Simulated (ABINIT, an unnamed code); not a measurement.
# Aluminum (Fm-3m): electron-phonon coupling, part 2 of 6

How strong is the electron-phonon coupling in Aluminum (Fm-3m)?

ABINIT 10.8.3; DFT PBE, scalar-relativistic, plane waves, PseudoDojo norm-conserving pseudopotentials.

So far. Step 3 (Relaxing the cell and atoms): The volume changes by -0.8 % in this run and stands -0.8 % from the first cell. The relaxed cell has a = 4.039 Å (conventional setting).

## (5) Zone-centre response

At q = 0 one unit cell holds all displacements. The response is solved for single atoms along the cell's directions, and symmetry skips those that follow from others. The crystal is treated as a metal, which screens a static field, so no field response is asked.

dfpt_gamma.abi reads:

```

# common to the responses
getwfk_filepath "gso_WFK"
kptopt 2
nqpt 1
qpt 0.0 0.0 0.0
asr 0
chneut 0

# displacements
rfphon 1
rfatpol 1 1
rfdir 1 1 1
tolvrs 1.0d-10
prtwf 0
prtpot 1

# basis, mesh and filling
ecut 16.0
ngkpt 12 12 12
nshiftk 1
shiftk 0.0 0.0 0.0
istwfk *1
occopt 7
tsmear 0.01
nband 6
nstep 100
diemac 1000000.0
prtebands 0
prtgsr 0

# cell and atoms
acell 5.396704028 5.396704028 5.396704028
rprim 
    0.0 0.7071067812 0.7071067812
    0.7071067812 0.0 0.7071067812
    0.7071067812 0.7071067812 0.0
ntypat 1
znucl 13
natom 1
typat 1
xred 
    0.0 0.0 0.0
pp_dirpath "./pseudo"
pseudos "Al.upf"
```

The run is started by

```
OMP_NUM_THREADS=1 mpirun -n 2 abinit dfpt_gamma.abi > dfpt_gamma.log
```

Numbers of over 12 decimals in the logs are rounded to 6 here.

dfpt_gamma.abo, the main output file:

```text
[banners, grids, parts of the stress and lines that vanish by symmetry left out]
- input  file    -> dfpt_gamma.abi
- output file    -> dfpt_gamma.abo
- root for input  files -> dfpt_gammai
- root for output files -> dfpt_gammao

 Symmetries : space group Fm -3 m (#225); Bravais cF (face-center cubic)
================================================================================
 Values of the parameters that define the memory need of the present run (RF).
     intxc =       0      iscf =       7    lmnmax =       6     lnmax =       6
     mgfft =      20  mpssoang =       3    mqgrid =    3001     natom =       1
  nloc_mem =       1    nspden =       1   nspinor =       1    nsppol =       1
      nsym =      48    n1xccc =    2501    ntypat =       1    occopt =       7
   xclevel =       2
-    mband =           6        mffmem =           1         mkmem =         434
-   mkqmem =         434        mk1mem =         434           mpw =         347
      nfft =        8000          nkpt =         868
- my_mband =           6
================================================================================
================================================================================

--------------------------------------------------------------------------------
------------- Echo of variables that govern the present computation ------------
--------------------------------------------------------------------------------
-
- outvars: echo of selected default values
-   iomode0 =  0 , fftalg0 =312 , wfoptalg0 =  0
-
- outvars: echo of global parameters not present in the input file
-  max_nthreads =    1
-
 -outvars: echo values of preprocessed input variables --------
            acell      5.3967040280E+00  5.3967040280E+00  5.3967040280E+00 Bohr
              amu      2.69815390E+01
              asr           0
           chneut           0
             ecut      1.60000000E+01 Hartree
-          fftalg         312
           istwfk        1    0    0    0    0    0    1    0    0    0
                         0    0    0    0    0    0    0    0    0    0
                         0    0    0    0    0    0    0    0    0    0
                         0    0    0    0    0    0    0    0    0    0
                         0    0    0    0    0    0    0    0    0    0
                       outvar_i_n : Printing only first  50 k-points.
              ixc     -101130
              kpt      0.00000000E+00  0.00000000E+00  0.00000000E+00
                       8.33333333E-02  0.00000000E+00  0.00000000E+00
                       1.66666667E-01  0.00000000E+00  0.00000000E+00
                       2.50000000E-01  0.00000000E+00  0.00000000E+00
                       [...]
                       outvar_i_n : Printing only first  50 k-points.
           kptopt           2
         kptrlatt       12    0    0      0   12    0      0    0   12
          kptrlen      6.47604483E+01
P           mkmem         434
P          mkqmem         434
P          mk1mem         434
            natom           1
            nband           6
           nbdbuf           2
            ngfft          20      20      20
             nkpt         868
             nqpt           1
            nstep         100
             nsym          48
           ntypat           1
              occ      2.000000  1.000000  0.000000  0.000000  0.000000  0.000000
                       2.000000  1.000000  0.000000  0.000000  0.000000  0.000000
                       2.000000  1.000000  0.000000  0.000000  0.000000  0.000000
                       2.000000  1.000000  0.000000  0.000000  0.000000  0.000000
                       [...]
                       prtocc : prtvol=0, do not print more k-points.
           occopt           7
        optdriver           1
        prtebands           0
           prtgsr           0
           prtpot           1
            prtwf           0
           rfphon           1
            rprim      0.0000000000E+00  7.0710678120E-01  7.0710678120E-01
                       7.0710678120E-01  0.0000000000E+00  7.0710678120E-01
                       7.0710678120E-01  7.0710678120E-01  0.0000000000E+00
          spgroup         225
           symrel      1  0  0   0  1  0   0  0  1      -1  0  0   0 -1  0   0  0 -1
                       0 -1  1   0 -1  0   1 -1  0       0  1 -1   0  1  0  -1  1  0
                      -1  0  0  -1  0  1  -1  1  0       1  0  0   1  0 -1   1 -1  0
                       0  1 -1   1  0 -1   0  0 -1       0 -1  1  -1  0  1   0  0  1
                       [...]
           tolvrs      1.00000000E-10
            typat      1
              wtk        0.00058    0.00116    0.00116    0.00116    0.00116    0.00116
                         0.00058    0.00116    0.00116    0.00116    0.00116    0.00116
                         0.00116    0.00116    0.00116    0.00116    0.00116    0.00116
                         0.00116    0.00116    0.00116    0.00116    0.00116    0.00116
                       [...]
                       outvars : Printing only first  50 k-points.
            znucl       13.00000

================================================================================

 chkinp: Checking input parameters for consistency.

================================================================================
== DATASET  1 ==================================================================
-   mpi_nproc: 2, omp_nthreads: 1 (-1 if OMP is not activated)

--- !DatasetInfo
iteration_state: {dtset: 1, }
dimensions: {natom: 1, nkpt: 868, mband: 6, nsppol: 1, nspinor: 1, nspden: 1, mpw: 347, }
cutoff_energies: {ecut:  16.0, pawecutdg:  -1.0, }
electrons: {nelect:   3.00000000E+00, charge:   0.00000000E+00, occopt:   7.00000000E+00, tsmear:   1.00000000E-02, }
meta: {optdriver: 1, rfphon: 1, }
...

 mkfilename: getwfk from: gso_WFK

 Real(R)+Recip(G) space primitive vectors, cartesian coordinates (Bohr,Bohr^-1):
 R(1)=  0.0000000  3.8160460  3.8160460  G(1)= -0.1310257  0.1310257  0.1310257
 R(2)=  3.8160460  0.0000000  3.8160460  G(2)=  0.1310257 -0.1310257  0.1310257
 R(3)=  3.8160460  3.8160460  0.0000000  G(3)=  0.1310257  0.1310257 -0.1310257
 Unit cell volume ucvol=  1.1114011E+02 bohr^3
 Angles (23,13,12)=  6.00000000E+01  6.00000000E+01  6.00000000E+01 degrees
 setup1 : take into account q-point for computing boxcut.

 getcut: wavevector=  0.0000  0.0000  0.0000  ngfft=  20  20  20
         ecut(hartree)=     16.000   => boxcut(ratio)=   2.05815

--- Pseudopotential description ------------------------------------------------
- pspini: atom type   1  psp file is ./pseudo/Al.upf

   1.22442163E+01                                ecore*ucvol(ha*bohr**3)
--------------------------------------------------------------------------------

 ==>  initialize data related to q vector <==

 The list of irreducible perturbations for this q vector is:
    1)    idir= 1    ipert=   1

================================================================================

 The perturbation idir=   2  ipert=   1 is
 symmetric of a previously calculated perturbation.
 So, its SCF calculation is not needed.

 The perturbation idir=   3  ipert=   1 is
 symmetric of a previously calculated perturbation.
 So, its SCF calculation is not needed.

--------------------------------------------------------------------------------
 Perturbation wavevector (in red.coord.)   0.000000  0.000000  0.000000
 Perturbation : displacement of atom   1   along direction   1
 Found     4 symmetries that leave the perturbation invariant.
 symkpt : the number of k-points, thanks to the symmetries,
 is reduced to   280 .

--------------------------------------------------------------------------------

--------------------------------------------------------------------------------

 dfpt_looppert : total number of electrons, from k and k+q
  fully or partially occupied states are    3.000000E+00 and    3.000000E+00.
 Initialisation of the first-order wave-functions :
  ireadwf=   0

--- !BeginCycle
iteration_state: {dtset: 1, }
solver: {iscf: 7, nstep: 100, nline: 4, wfoptalg: 0, }
tolerances: {tolvrs: 1.00E-10, }
...

     iter   2DEtotal(Ha)        deltaE(Ha) residm    vres2
-ETOT  1  8.30855436608635E-03 -1.188E+01 1.237E+00 1.632E+01
 ETOT  2  1.18377443433015E-04 -8.190E-03 8.923E-03 1.675E-01
 ETOT  3  1.62760933752892E-06 -1.167E-04 1.105E-03 1.012E-03
 ETOT  4  8.00909281561957E-07 -8.267E-07 8.330E-06 2.149E-06
 ETOT  5  8.00278628698692E-07 -6.307E-10 1.229E-06 1.592E-08
 ETOT  6  8.00270429035521E-07 -8.198E-12 9.203E-09 6.618E-11

 At SCF step    6       vres2   =  6.62E-11 < tolvrs=  1.00E-10 =>converged.
================================================================================

 ----iterations are completed or convergence reached----

 Mean square residual over all n,k,spin=   36.054E-12; max=  92.028E-10

 Thirteen components of 2nd-order total energy (hartree) are
 1,2,3: 0th-order hamiltonian combined with 1st-order wavefunctions
     kin0=   1.05571077E+01 eigvalue=  -4.13447006E-01  local=  -5.25428682E+00
 4,5,6: 1st-order hamiltonian combined with 1st and 0th-order wfs
 loc psp =   1.16439492E+01  Hartree=   2.65433781E-01     xc=  -3.10200805E-01
 note that "loc psp" includes a xc core correction that could be resolved
 7,8,9: eventually, occupation + non-local contributions
    edocc=   5.66816933E-01     enl0=   6.48023754E+00   enl1=  -3.54272722E+01
 1-9 gives the relaxation energy (to be shifted if some occ is /=2.0)
   erelax=  -1.18916617E+01
 10,11,12 Non-relaxation  contributions : frozen-wavefunctions and Ewald
 fr.local=  -5.16132521E+00 fr.nonlo=   1.77136388E+01  Ewald=   0.00000000E+00
 13,14 Frozen wf xc core corrections (1) and (2)
 frxc 1  =  -2.66172349E+00  frxc 2 =   2.00107236E+00
 Resulting in :
 2DEtotal=    0.8002704326E-06 Ha. Also 2DEtotal=    0.217764678424E-04 eV
    (2DErelax=   -1.1891661672E+01 Ha. 2DEnonrelax=    1.1891662472E+01 Ha)
    (  non-var. 2DEtotal :    9.8388118408E-07 Ha)

================================================================================

 ---- first-order wavefunction calculations are completed ----

 ==> Compute Derivative Database <==

  2nd-order matrix (non-cartesian coordinates, masses not included,
   asr not included )
     j1       j2             matrix element
  dir pert dir pert     real part     imaginary part

   1    1   1    1         0.0000009829         0.0000000000
   1    1   2    1         0.0000004915         0.0000000000
   1    1   3    1         0.0000004915         0.0000000000
   1    1   2    3         0.0000000000         0.0000000000
   1    1   3    3         0.0000000000         0.0000000000

   2    1   1    1         0.0000004915         0.0000000000
   2    1   2    1         0.0000009829         0.0000000000
   2    1   3    1         0.0000004915         0.0000000000
   2    1   1    3         0.0000000000         0.0000000000
   2    1   3    3         0.0000000000         0.0000000000

   3    1   1    1         0.0000004915         0.0000000000
   3    1   2    1         0.0000004915         0.0000000000
   3    1   3    1         0.0000009829         0.0000000000
   3    1   1    3         0.0000000000         0.0000000000
   3    1   2    3         0.0000000000         0.0000000000

   1    3   2    1         0.0000000000         0.0000000000
   1    3   3    1         0.0000000000         0.0000000000

   2    3   1    1         0.0000000000         0.0000000000
   2    3   3    1         0.0000000000         0.0000000000

   3    3   1    1         0.0000000000         0.0000000000
   3    3   2    1         0.0000000000         0.0000000000

  Dynamical matrix, in cartesian coordinates,
   if specified in the inputs, asr has been imposed
     j1       j2             matrix element
  dir pert dir pert     real part    imaginary part

   1    1   1    1         0.0000000337         0.0000000000
   1    1   2    1         0.0000000000         0.0000000000
   1    1   3    1         0.0000000000         0.0000000000

   2    1   1    1         0.0000000000         0.0000000000
   2    1   2    1         0.0000000337         0.0000000000
   2    1   3    1         0.0000000000         0.0000000000

   3    1   1    1         0.0000000000         0.0000000000
   3    1   2    1         0.0000000000         0.0000000000
   3    1   3    1         0.0000000337         0.0000000000

  Phonon wavevector (reduced coordinates) :  0.00000  0.00000  0.00000
 Phonon energies in Hartree :
   8.283491E-07  8.283496E-07  8.283513E-07
 Phonon frequencies in cm-1    :
-  1.818016E-01  1.818017E-01  1.818021E-01

== END DATASET(S) ==============================================================
================================================================================

 -outvars: echo values of variables after computation
            acell      5.3967040280E+00  5.3967040280E+00  5.3967040280E+00 Bohr
           etotal      8.0027042904E-07
            fcart      0.0000000000E+00  0.0000000000E+00  0.0000000000E+00
           strten      0.0000000000E+00  0.0000000000E+00  0.0000000000E+00
================================================================================
```

With one atom there are acoustic modes alone, which should vanish; they come out at 0.18 cm⁻¹ in size, the error that the sum rule removes later.

## (6) Linear response on the mesh

Linear response treats each wavevector of the 4×4×4 mesh in the unit cell; the first-order potentials are kept for the electron-phonon matrix elements.

dfpt_q.abi reads:

```
ndtset 7

# wavevectors
qpt1 0.25 0.0 0.0
qpt2 0.5 0.0 0.0
qpt3 0.25 0.25 0.0
qpt4 0.5 0.25 0.0
qpt5 -0.25 0.25 0.0
qpt6 0.5 0.5 0.0
qpt7 -0.25 0.5 0.25

# displacements
getwfk_filepath "gso_WFK"
getwfq_filepath "gso_WFK"
kptopt 3
nqpt 1
rfphon 1
rfatpol 1 1
rfdir 1 1 1
tolvrs 1.0d-10
prtwf 0
prtpot 1

# basis, mesh and filling
ecut 16.0
ngkpt 12 12 12
nshiftk 1
shiftk 0.0 0.0 0.0
istwfk *1
occopt 7
tsmear 0.01
nband 6
nstep 100
diemac 1000000.0
prtebands 0
prtgsr 0

# cell and atoms
acell 5.396704028 5.396704028 5.396704028
rprim 
    0.0 0.7071067812 0.7071067812
    0.7071067812 0.0 0.7071067812
    0.7071067812 0.7071067812 0.0
ntypat 1
znucl 13
natom 1
typat 1
xred 
    0.0 0.0 0.0
pp_dirpath "./pseudo"
pseudos "Al.upf"
```

The run is started by

```
OMP_NUM_THREADS=1 mpirun -n 2 abinit dfpt_q.abi > dfpt_q.log
```

dfpt_q.abo, the main output file:

```text
[banners, grids, parts of the stress and lines that vanish by symmetry left out]
- input  file    -> dfpt_q.abi
- output file    -> dfpt_q.abo
- root for input  files -> dfpt_qi
[...]
DATASET    1 : space group Fm -3 m (#225); Bravais cF (face-center cubic)
[...]
nfft =        8000          nkpt =        1728
[...]
DATASET    2 : space group Fm -3 m (#225); Bravais cF (face-center cubic)
[...]
nfft =        8000          nkpt =        1728
[...]
DATASET    3 : space group Fm -3 m (#225); Bravais cF (face-center cubic)
[...]
nfft =        8000          nkpt =        1728
[...]
DATASET    4 : space group Fm -3 m (#225); Bravais cF (face-center cubic)
[...]
nfft =        8000          nkpt =        1728
[...]
DATASET    5 : space group Fm -3 m (#225); Bravais cF (face-center cubic)
[...]
nfft =        8000          nkpt =        1728
[...]
DATASET    6 : space group Fm -3 m (#225); Bravais cF (face-center cubic)
[...]
nfft =        8000          nkpt =        1728
[...]
DATASET    7 : space group Fm -3 m (#225); Bravais cF (face-center cubic)
[...]
nfft =        8000          nkpt =        1728
[...]
== DATASET  1 ==================================================================
[...]
cutoff_energies: {ecut:  16.0, pawecutdg:  -1.0, }
[...]
Perturbation : displacement of atom   1   along direction   1
[...]
-ETOT  1   5.269405     -2.570E+01 1.920E+00 3.127E+04
 ETOT  2   1.507457     -3.762E+00 5.925E-02 2.765E+03
 ETOT  3   1.144478     -3.630E-01 6.339E-03 5.146E-02
 ETOT  4   1.144454     -2.410E-05 1.876E-04 7.719E-04
 ETOT  5   1.144454     -2.808E-07 3.237E-06 2.782E-05
[...]
At SCF step    8       vres2   =  1.38E-12 < tolvrs=  1.00E-10 =>converged.
[...]
Perturbation : displacement of atom   1   along direction   2
[...]
-ETOT  1  0.372306     -1.220E+01 3.199E+00 1.177E+01
[...]
At SCF step    7       vres2   =  3.13E-12 < tolvrs=  1.00E-10 =>converged.
[...]
Phonon wavevector (reduced coordinates) :  0.25000  0.00000  0.00000
 Phonon energies in Hartree :
[...]
Phonon frequencies in cm-1    :
-  1.110523E+02  1.110523E+02  2.270685E+02
[...]
== DATASET  2 ==================================================================
[...]
cutoff_energies: {ecut:  16.0, pawecutdg:  -1.0, }
[...]
- 13.00000   3.00000  171031                  znucl, zion, pspdat
[...]
Perturbation : displacement of atom   1   along direction   1
[...]
-ETOT  1   2.017917     -1.882E+01 7.932E-01 4.112E+02
[...]
At SCF step    7       vres2   =  5.37E-12 < tolvrs=  1.00E-10 =>converged.
[...]
Perturbation : displacement of atom   1   along direction   2
[...]
-ETOT  1   2.494588     -2.113E+01 7.576E-01 5.606E+02
[...]
ETOT  6   2.141336     -3.399E-11 1.194E-11 3.135E-10
 ETOT  7   2.141336     -1.492E-13 4.860E-13 1.693E-12
 At SCF step    7       vres2   =  1.69E-12 < tolvrs=  1.00E-10 =>converged.
[...]
Phonon wavevector (reduced coordinates) : -0.25000  0.50000  0.25000
 Phonon energies in Hartree :
[...]
Phonon frequencies in cm-1    :
-  2.154422E+02  2.683396E+02  2.683396E+02
[...]
fcart7     0.0000000000E+00  0.0000000000E+00  0.0000000000E+00
       
================================================================================
```

Numbers from this step:

| Property | Result |
| --- | --- |
| lowest mode on the q mesh (acoustic ones at the zone centre apart) | 111.0 cm⁻¹ |

Frequencies (cm⁻¹) before the sum rule at the irreducible wavevectors but Γ, which is solved apart; negative means imaginary. Frequencies by wavevector:

| q (fractions) | star | mode 1 | mode 2 | mode 3 |
| --- | --- | --- | --- | --- |
| 0.25 0 0 | 8 | 111 | 111 | 227.1 |
| 0.5 0 0 | 4 | 140.1 | 140.1 | 312.3 |
| 0.25 0.25 0 | 6 | 137.7 | 137.7 | 224.9 |
| 0.5 0.25 0 | 24 | 172.8 | 222.3 | 295.3 |
| -0.25 0.25 0 | 12 | 154.4 | 209.1 | 277.7 |
| 0.5 0.5 0 | 3 | 196.1 | 196.1 | 331.6 |
| -0.25 0.5 0.25 | 6 | 215.4 | 268.3 | 268.3 |

[end of part 2 of 6]

[Host names and launcher messages were left out of these logs when they were recorded.]

[Logs are printed without paths, hosts, clocks, repeated set-up lines and the standing remarks that a program may print on its own settings, such as how far it seeks lower states.]

[Hosts, paths, dates, database ids (printed as entryN), source tags and the programs' standing remarks are cut or masked in the printed files.]
